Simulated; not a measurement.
# Lattice dynamics of SmSb (Fm-3m)

Aim: the vibrations of SmSb (Fm-3m), their spectra, and whether the structure is stable.

Main program and level: unnamed code; DFT LDA, scalar-relativistic, plane waves, PAW.

In doubt: a part-filled 4f shell, where there is one, can sit in one of many states (steps 2, 3, 4, 6, 7), so energies may not be the lowest and differences between runs may mislead; derivatives with an open 4f shell can jump between states (steps 2, 3, 4, 6, 7), which bears on forces and vibrations.

## (1) Set-up

The structure is cubic, space group Fm-3m (No. 225). Conventional cell: a = 6.268 Å, b = 6.268 Å, c = 6.268 Å, α = 90.00°, β = 90.00°, γ = 90.00°. Sm has 6 Sb at 3.13 Å nearest. Sb has 6 Sm at 3.13 Å nearest. Farther neighbours are not listed.

## (2) A magnetic order at the starting cell, 2 atoms

Phonons depend on the magnetic state, so simple orders are compared first, at the starting cell. This run starts ferromagnetic.

Input file input.yaml:

```yaml
crystal:
  lattice:
    - [0.0, 3.134, 3.134]
    - [3.134, 0.0, 3.134]
    - [3.134, 3.134, 0.0]
  atoms:
    - { symbol: Sm, position: [0.5, 0.5, 0.5], spin: 5.0 }
    - { symbol: Sb, position: [0.0, 0.0, 0.0] }
kpoints:
  mp_grid: { grid: [8, 8, 8] }
hamiltonian:
  xc: lda
scf:
  occupations: { method: gaussian, width: 0.05 }
  max_iter: 100
output:
  forces: true
  stress: true
  eigenvalues: true
  populations: true
magnetization:
  spin_polarized: true
```

Launch:

```console
$ dft run input.yaml --threads 8 --pin off --max-ram 14336MiB --backend cpu --events-out ev --progress --plain --runs-dir out
```

Numbers of over 12 decimals in the logs are rounded to 6 here.

Log:

```text
[...]
k-point 2 ↑: bands = [... 12 lower, 9.3349, 9.9255, 9.9255, 9.9445, 9.9751, 10.1428, 10.2933, 10.2933, ... 3 higher]
  k-point 28 ↓: bands = [... 12 lower, 8.8496, 13.0068, 13.0068, 13.5143, 13.5143, 13.5223, 13.5516, 13.6848, ... 3 higher]
--- Löwdin populations: 2 sites ---
  site symbol       q [e]    m [muB]
     0     Sm     16.0979     5.5816
     1     Sb     14.8711    -0.2072
  spilling = 0.001001 (of n_electrons = 31.000000)
[key lines of the parts left out:]
SCF converged after 16 iterations
Magnetization: 5.3833 μB (18.1916 up, 12.8084 down)
Free energy (F): -14386.105709 eV
Fermi energy:    10.046909 eV
P = ⅓ Tr σ = -0.9112 GPa (-9.112 kbar)
```

Wall time 3 s (8 threads of Arm Neoverse V2, shared host); peak memory 0.41 GiB; 15 s of CPU time.

Numbers from this step:

- magnetization: 5.383 μB
- absolute magnetization: 5.640 μB
- site moments: 5.442, -0.1043 μB
- pressure: -0.9112 GPa
- volume per atom: 30.78 Å³
- gap on the k-mesh: 0 eV

The cell carries a net spin moment of 5.38 μB and an absolute one of 5.64 μB.

## (3) A magnetic order at the starting cell, 4 atoms

Phonons depend on the magnetic state, so simple orders are compared first, at the starting cell. This run starts antiferromagnetic, q = (0.5, 0.5, 0.5).

System of this step: SmSb (Fm-3m). The structure is cubic, space group Fm-3m (No. 225). The conventional cell has a = 6.268 Å, b = 6.268 Å, c = 6.268 Å, α = 90.00°, β = 90.00°, γ = 90.00°. Nearest to Sm lie 6 Sb at 3.13 Å. Sb has 6 Sm at 3.13 Å nearest. Farther neighbours are not listed.

input.yaml, the sections that differ from step 2:

```yaml
crystal:
  lattice:
    - [3.134, 0.0, -3.134]
    - [3.134, -3.134, 0.0]
    - [-3.134, -3.134, -6.268]
  atoms:
    - { symbol: Sm, position: [0.5, 0.25, 0.75], spin: -5.0 }
    - { symbol: Sm, position: [0.5, 0.75, 0.25], spin: 5.0 }
    - { symbol: Sb, position: [0.0, 0.5, 0.5] }
    - { symbol: Sb, position: [0.0, 0.0, 0.0] }
kpoints:
  mp_grid: { grid: [9, 9, 9] }
# hamiltonian, scf, output, magnetization: as in step 2
```

Log:

```text
Warning: where an SCF of this run starts from atoms to list the orders of its open shells, Sm (site 0, from 0) starts with -5.22 μB on its 4f shell, in the place of the -5.00 μB that the deck gives it: an open f shell starts with all that it can hold by Hund's first rule. To start from spheres of the given moment, type scf.initial_density.shell_occupations: []
[...]
k-point 84 ↓: bands = [... 27 lower, 10.0053, 10.0220, 10.0250, 10.0453, 10.0540, 10.1105, 12.7597, 12.9291, ... 10 higher]
--- Löwdin populations: 4 sites ---
  site symbol       q [e]    m [muB]
     0     Sm     16.1052    -5.7610
     1     Sm     16.1053     5.7611
     2     Sb     14.8639    -0.0000
     3     Sb     14.8639    -0.0000
  spilling = 0.000995 (of n_electrons = 62.000000)
[key lines of the parts left out:]
SCF converged after 19 iterations
Magnetization: 0.0001 μB (31.0001 up, 30.9999 down)
Free energy (F): -28772.297398 eV
Fermi energy:    10.110208 eV
P = ⅓ Tr σ = -0.8947 GPa (-8.947 kbar)
```

It took 20 s on 8 threads; peak memory 1 GiB.

The cell carries a net spin moment of 0.00 μB and an absolute one of 11.57 μB, so the moments cancel.

## (4) A magnetic order at the starting cell, 4 atoms (run 2)

Phonons depend on the magnetic state, so simple orders are compared first, at the starting cell. This run starts antiferromagnetic, q = (0.5, 0.5, 0).

input.yaml, the sections that differ from step 3:

```yaml
crystal:
  lattice:
    - [3.134, -3.134, 0.0]
    - [-3.134, -3.134, 0.0]
    - [0.0, 0.0, -6.268]
  atoms:
    - { symbol: Sm, position: [0.5, 0.5, 0.0], spin: -5.0 }
    - { symbol: Sm, position: [0.0, 0.0, 0.5], spin: 5.0 }
    - { symbol: Sb, position: [0.5, 0.5, 0.5] }
    - { symbol: Sb, position: [0.0, 0.0, 0.0] }
kpoints:
  mp_grid: { grid: [6, 6, 6] }
# hamiltonian, scf, output, magnetization: as in step 3
```

Log:

```text
[...]
Crystal: 4 atoms, lattice volume = 123.128 Å³
Basis set: ecut = 420 eV, 2429 PW (Γ)
Bands: 45, of which v1, the nominal top of the filled ones, is band 31 counted from 1 (30 counted from 0)
Symmetry: 16 space group operations
[...]
k-points: 40 of 216
[...]
k-point 39 ↓: bands = [... 27 lower, 9.9631, 10.0184, 10.0184, 10.0462, 10.0918, 10.1819, 12.8587, 12.8587, ... 10 higher]
--- Löwdin populations: 4 sites ---
  site symbol       q [e]    m [muB]
     0     Sm     16.1042    -5.6926
     1     Sm     16.1042     5.6927
     2     Sb     14.8649    -0.0526
     3     Sb     14.8649     0.0526
  spilling = 0.000996 (of n_electrons = 62.000000)
[key lines of the parts left out:]
SCF converged after 67 iterations
Magnetization: 0.0000 μB (31.0000 up, 31.0000 down)
Free energy (F): -28772.235170 eV
Fermi energy:    10.112357 eV
P = ⅓ Tr σ = -0.8736 GPa (-8.736 kbar)
```

Run time: 93 s. Hardware: 8 threads; peak memory 2.2 GiB; 12 min of CPU time.

The cell carries a net spin moment of 0.00 μB and an absolute one of 11.38 μB, so the moments cancel.

## (5) The orders compared

An antiferromagnetic start is carried into the relaxation if it ends more than 3 meV per atom below the ferromagnetic start.

Numbers from this step:

```
start carried on : antiferromagnetic, q = (0.5, 0.5, 0.5)
```

Orders, by row:

```tsv
starting order	atoms	energy from the first start (meV/atom)	largest moment (μB)	gap on mesh (eV)	net moment of the cell (μB)	order kept
ferromagnetic	2	0	5.44	0	5.38	yes
antiferromagnetic, q = (0.5, 0.5, 0.5)	4	-22.1	5.53	0	0	yes
antiferromagnetic, q = (0.5, 0.5, 0)	4	-5.1	5.5	0	0	yes
```

The start carried on is the antiferromagnetic, q = (0.5, 0.5, 0.5) one.

## (6) Bringing the structure to rest

Harmonic phonons are second derivatives at a point where the forces vanish, and they are wanted at zero stress, so atoms and cell are relaxed first.

input.yaml, the sections that differ from step 4:

```yaml
crystal:
  lattice:
    - [3.134, 0.0, -3.134]
    - [3.134, -3.134, 0.0]
    - [-3.134, -3.134, -6.268]
  atoms:
    - { symbol: Sm, position: [0.5, 0.25, 0.75], spin: -6.08 }
    - { symbol: Sm, position: [0.5, 0.75, 0.25], spin: 6.08 }
    - { symbol: Sb, position: [0.0, 0.5, 0.5] }
    - { symbol: Sb, position: [0.0, 0.0, 0.0] }
kpoints:
  mp_grid: { grid: [12, 12, 12] }
scf:
  occupations: { method: gaussian, width: 0.1 }
relax:
  adjacent_minimum: "off"
  f_tol: 0.005
  max_steps: 80
  cell: { stress_tol: 0.05 }
# hamiltonian, output, magnetization: as in step 4
```

Log:

```text
[...]
Crystal: 4 atoms, lattice volume = 123.128 Å³
Basis set: ecut = 420 eV, 2437 PW (Γ)
Bands: 45, of which v1, the nominal top of the filled ones, is band 31 counted from 1 (30 counted from 0)
Symmetry: 12 space group operations
[...]
k-points: 189 of 1728
[...]
Starting moments: Σ|m| = 12.16 μB on 2 of 4 sites
[...]
SCF iter   1: F=—  HF=-28772.674777 eV  |F-HF|=—  |Δ(HF+E_count)|=         —  Δρ=3.70e-2 (↑3.70e-2 ↓3.70e-2)  dr2=7.42e0  dr2_m=5.09e-1  M=0.000 μB ∫|m|=11.815 μB  β_m=0.30  ethr=3.10e-3  ⟨swp⟩=6.1  Hψ=31075  notcnv=0
[...]
SCF iter  13: F=-28772.354181 eV  HF=-28772.354181 eV  |F-HF|=4.06e-9  |Δ(HF+E_count)|=   4.19e-9  Δρ=1.25e-6 (↑1.25e-6 ↓1.25e-6)  dr2=4.19e-9  dr2_m=8.91e-10  M=0.000 μB ∫|m|=11.550 μB  ethr=5.87e-12  ⟨swp⟩=10.4  Hψ=37705  notcnv=0
SCF 1 converged in 13 iterations: F = -28772.354181 eV  dr2 = 4.19e-9
[...]
relax step   1: F+E_penalty+E_count = -28772.35418127 eV  Δ(F+E_penalty+E_count) = +0.000e0 eV  max|allowed force component| = 2.524e-29 eV/Å  Δτ_max = 0.0000 Å  P = -0.838 GPa  Ω = 123.128 Å³  (13 SCF iters, dr2 threshold 1.00e-7 eV, accepted)
Crystal: 4 atoms, lattice volume = 119.901 Å³
Basis set: ecut = 420 eV, 2381 PW (Γ)
[...]
SCF iter  12: F=-28772.358966 eV  HF=-28772.358966 eV  |F-HF|=3.64e-10  |Δ(HF+E_count)|=   2.19e-9  Δρ=3.86e-7 (↑3.86e-7 ↓3.86e-7)  dr2=3.56e-10  dr2_m=7.64e-11  M=0.000 μB ∫|m|=11.527 μB  ethr=3.61e-11  ⟨swp⟩=1.8  Hψ=18147  notcnv=0
the search or the solves at the SCF's close seem to have found levels that the self-consistency loop had missed (the run counts 2). By its estimate they hold under 1e-12 electrons; where the run keeps them, the occupations were computed again with them
SCF 2 converged in 12 iterations: F = -28772.358966 eV  dr2 = 3.56e-10
relax step   2: F+E_penalty+E_count = -28772.35896595 eV  Δ(F+E_penalty+E_count) = -4.785e-3 eV  max|allowed force component| = 2.546e-29 eV/Å  Δτ_max = 0.0000 Å  P = +0.484 GPa  Ω = 119.901 Å³  energy of the carried Pulay correction = +8.716e-4 eV  (12 SCF iters, dr2 threshold 4.00e-7 eV, accepted)
Crystal: 4 atoms, lattice volume = 121.060 Å³
Basis set: ecut = 420 eV, 2413 PW (Γ)
[...]
SCF iter   8: F=-28772.360354 eV  HF=-28772.360354 eV  |F-HF|=9.49e-8  |Δ(HF+E_count)|=   1.54e-7  Δρ=5.43e-6 (↑5.43e-6 ↓5.43e-6)  dr2=9.30e-8  dr2_m=1.57e-8  M=0.000 μB ∫|m|=11.535 μB  ethr=1.32e-10  ⟨swp⟩=3.9  Hψ=34839  notcnv=0
SCF 3 converged in 8 iterations: F = -28772.360354 eV  dr2 = 9.30e-8
relax step   3: F+E_penalty+E_count = -28772.36035355 eV  Δ(F+E_penalty+E_count) = -1.388e-3 eV  max|allowed force component| = 8.496e-30 eV/Å  Δτ_max = 0.0000 Å  P = -0.012 GPa  Ω = 121.060 Å³  energy of the carried Pulay correction = +5.562e-4 eV  (8 SCF iters, dr2 threshold 4.00e-7 eV, accepted)
[...]
SCF iter  11: F=-28772.359788 eV  HF=-28772.359788 eV  |F-HF|=1.46e-11  |Δ(HF+E_count)|=  3.64e-12  Δρ=6.75e-8 (↑6.75e-8 ↓6.75e-8)  dr2=1.14e-11  dr2_m=2.53e-12  M=0.000 μB ∫|m|=11.535 μB  ethr=1.00e-12  ⟨swp⟩=2.1  Hψ=22386  notcnv=0
SCF 4 converged in 11 iterations: F = -28772.359788 eV  dr2 = 1.14e-11
relax step   4: F+E_penalty+E_count = -28772.35978750 eV  Δ(F+E_penalty+E_count) = +5.660e-4 eV  max|allowed force component| = 4.136e-30 eV/Å  Δτ_max = 0.0000 Å  P = -0.011 GPa  Ω = 121.060 Å³  stress off target by 2.77e-2 GPa  SCF on the basis re-selected at this cell (its energy is not comparable with the rows above)  (11 SCF iters)
basis re-selected at this cell: Δ(F+E_penalty+E_count) = +5.660e-4 eV, ΔP = +0.001 GPa vs the last step (what re-selecting the basis moved, of the pressure what is left beyond the Pulay correction that the steps carried, after the strain that the cell walked since its last selection, with what the two solves' SCF thresholds leave and, on support functions, any second-order correction that the steps lacked; it is no m [...]
SCF converged after 11 iterations
Magnetization: 0.0000 μB (31.0000 up, 31.0000 down)
Absolute magnetization: 11.5401 μB (∫|ρ↑−ρ↓|, with the PAW one-centre terms)
[...]
Per-site moments (μB) at R_I (Å): [(-5.517297, 1.285496), (5.517297, 1.285496), (-1.3753230624562924e-15, 1.285496), (1.3939703554925152e-15, 1.285496)]
Free energy (F): -28772.359788 eV
[...]
Internal energy: -28772.212306 eV  (E = F + TS)
E sigma→0 (E₀):  -28772.286047 eV
Entropy (-TS):   -0.147482 eV (-36.870 meV/atom)
Fermi energy:    10.356199 eV
[...]
--- Stress (GPa, compression-positive) ---
       -0.011047      -0.008320      -0.008320
       -0.008320      -0.011047      -0.008320
       -0.008320      -0.008320      -0.011047
  P = ⅓ Tr σ = -0.0110 GPa (-0.110 kbar)
--- Band table (eV; the first three rows and the last of 378) ---
  k-point 0 ↑: bands = [... 27 lower, 10.2304, 10.2519, 10.2670, 11.6846, 11.7145, 11.7145, 12.3870, 12.3870, ... 10 higher]
  k-point 1 ↑: bands = [... 27 lower, 10.2299, 10.2508, 10.2669, 11.5079, 11.6036, 11.6036, 12.4290, 12.4290, ... 10 higher]
  k-point 2 ↑: bands = [... 27 lower, 10.2288, 10.2472, 10.2669, 11.1463, 11.3610, 11.3610, 12.5170, 12.5170, ... 10 higher]
  k-point 188 ↓: bands = [... 27 lower, 10.2266, 10.2338, 10.2398, 10.2977, 10.2989, 10.3181, 13.0636, 13.0651, ... 10 higher]
--- Relaxed structure (3 steps of the walk, 3 accepted, 1 SCFs on fresh bases) ---
  F+E_penalty+E_count = -28772.35978750 eV   max|allowed force component| = 4.136e-30 eV/Å   (the final SCF, on the basis selected at the relaxed cell)
  cell:  # Å, volume = 121.0596 Å³
    - [3.118813, -1.3010426069826053e-18, -3.118813]
    - [3.118813, -3.118813, -2.168404344971009e-18]
    - [-3.108974, -3.108974, -6.227787]
  atoms:
    - { symbol: Sm, position: [0.500000, 0.250000, 0.75] }
    - { symbol: Sm, position: [0.500000, 0.750000, 0.25] }
    - { symbol: Sb, position: [0.0, 0.500000, 0.5] }
    - { symbol: Sb, position: [0.0, 0.0, 0.0] }
--- Löwdin populations: 4 sites ---
  site symbol       q [e]    m [muB]
     0     Sm     16.1307    -5.7492
     1     Sm     16.1307     5.7492
     2     Sb     14.8386    -0.0000
     3     Sb     14.8386    -0.0000
  spilling = 0.000988 (of n_electrons = 62.000000)
```

It took 56 s on 8 threads; peak memory 1.6 GiB.

The steps of the relaxation:

```tsv
step	energy less that of the first step (eV)	largest force component (eV/Å)	pressure (GPa)	volume (Å³)
1	0.0000	0.0000	-0.84	123.13
2	-0.0048	0.0000	0.48	119.90
3	-0.0062	0.0000	-0.01	121.06
4*	-0.0056	0.0000	-0.01	121.06
```

Relaxation steps marked * repeat the geometry before them on a plane-wave basis chosen anew for their cell, so energy and pressure can jump there.

Forces are held to the 12 operations that the run works with; a distortion that breaks them can't arise in this run.

```tsv
cell as run	before	after	change
a (Å)	4.432	4.411	-0.5 %
b (Å)	4.432	4.411	-0.5 %
c (Å)	7.677	7.623	-0.7 %
β (°)	73.22	73.18	-0.0 %
volume (Å³/atom)	30.78	30.26	-1.7 %
```

This step gave:

```
absolute magnetization : 11.54 μB
site moments           : -5.517, 5.517, -1.38e-15, 1.39e-15 μB
pressure               : -0.01105 GPa
volume per atom        : 30.26 Å³
```

In this step the volume went from 30.78 to 30.26 Å³/atom.

## (7) Tight relaxation

Phonons need a cell at rest on their own settings, so the relaxation is repeated with tight tolerances on forces and stress, using the mesh and the filling of the phonon run that follows.

input.yaml, the sections that differ from step 6:

```yaml
crystal:
  lattice:
    - [3.1188125487, 0.0, -3.1188125487]
    - [3.1188125487, -3.1188125487, 0.0]
    - [-3.1089744717, -3.1089744717, -6.2277870204]
  atoms:
    - { symbol: Sm, position: [0.5, 0.25, 0.75], spin: -6.07 }
    - { symbol: Sm, position: [0.5, 0.75, 0.25], spin: 6.07 }
    - { symbol: Sb, position: [0.0, 0.5, 0.5] }
    - { symbol: Sb, position: [0.0, 0.0, 0.0] }
scf:
  occupations: { method: gaussian, width: 0.15 }
relax:
  adjacent_minimum: "off"
  f_tol: 0.001
  max_steps: 60
  cell: { stress_tol: 0.01 }
# kpoints, hamiltonian, output, magnetization: as in step 6
```

Log:

```text
[...]
Crystal: 4 atoms, lattice volume = 121.060 Å³
Basis set: ecut = 420 eV, 2413 PW (Γ)
Bands: 45, of which v1, the nominal top of the filled ones, is band 31 counted from 1 (30 counted from 0)
Symmetry: 12 space group operations
[...]
k-points: 189 of 1728
[...]
- { symbol: Sb, position: [5.551115123125783e-17, 0.500000, 0.5] }
    - { symbol: Sb, position: [5.551115123125783e-17, 0.0, 0.0] }
--- Löwdin populations: 4 sites ---
  site symbol       q [e]    m [muB]
     0     Sm     16.1269    -5.7371
     1     Sm     16.1269     5.7371
     2     Sb     14.8422     0.0000
     3     Sb     14.8422     0.0000
  spilling = 0.000998 (of n_electrons = 62.000000)
[key lines of the parts left out:]
SCF converged after 8 iterations
Magnetization: 0.0000 μB (31.0000 up, 31.0000 down)
Free energy (F): -28772.445715 eV
Fermi energy:    10.346019 eV
P = ⅓ Tr σ = -0.0034 GPa (-0.034 kbar)
```

Run time: 48 s. Hardware: 8 threads; peak memory 1.5 GiB.

The steps of the relaxation:

```tsv
step	energy less that of the first step (eV)	largest force component (eV/Å)	pressure (GPa)	volume (Å³)
1	0.0000	0.0000	0.04	121.06
2	0.0000	0.0000	-0.02	121.22
3	0.0000	0.0000	0.00	121.17
4*	0.0000	0.0000	0.00	121.17
```

Relaxation steps marked * repeat the geometry before them on a plane-wave basis chosen anew for their cell, so energy and pressure can jump there.

Forces are held to the 12 operations that the run works with; a distortion that breaks them can't arise in this run.

```tsv
cell as run	before	after	change
a (Å)	4.411	4.410	-0.0 %
b (Å)	4.411	4.410	-0.0 %
c (Å)	7.623	7.631	+0.1 %
β (°)	73.18	73.20	+0.0 %
volume (Å³/atom)	30.26	30.29	+0.1 %
```

Final coordinates:

```xyz
4
Lattice="3.1185 0.0000 -3.1185 3.1185 -3.1185 0.0000 -3.1136 -3.1136 -6.2321" Properties=species:S:1:pos:R:3 pbc="T T T"
Sm    0.0037   -3.1148   -6.2333
Sm    3.1197   -3.1173   -3.1173
Sb    0.0025   -3.1160   -3.1160
Sb    0.0000    0.0000    0.0000
```

Numbers from this step:

```
absolute magnetization : 11.52 μB
site moments           : -5.511, 5.511, -1.48e-15, 1.49e-15 μB
pressure               : -0.003365 GPa
volume per atom        : 30.29 Å³
```

The forces vanish by symmetry and the pressure is -0.003 GPa, within the tolerances set. The cell now holds 30.29 Å³/atom.

(Continued in part 2 of 2.)

[Logs are printed without paths, hosts, clocks, repeated set-up lines and the standing remarks that a program may print on its own settings, such as how far it seeks lower states.]

[Hosts, paths, dates, database ids (printed as entryN), source tags and the programs' standing remarks are cut or masked in the printed files.]
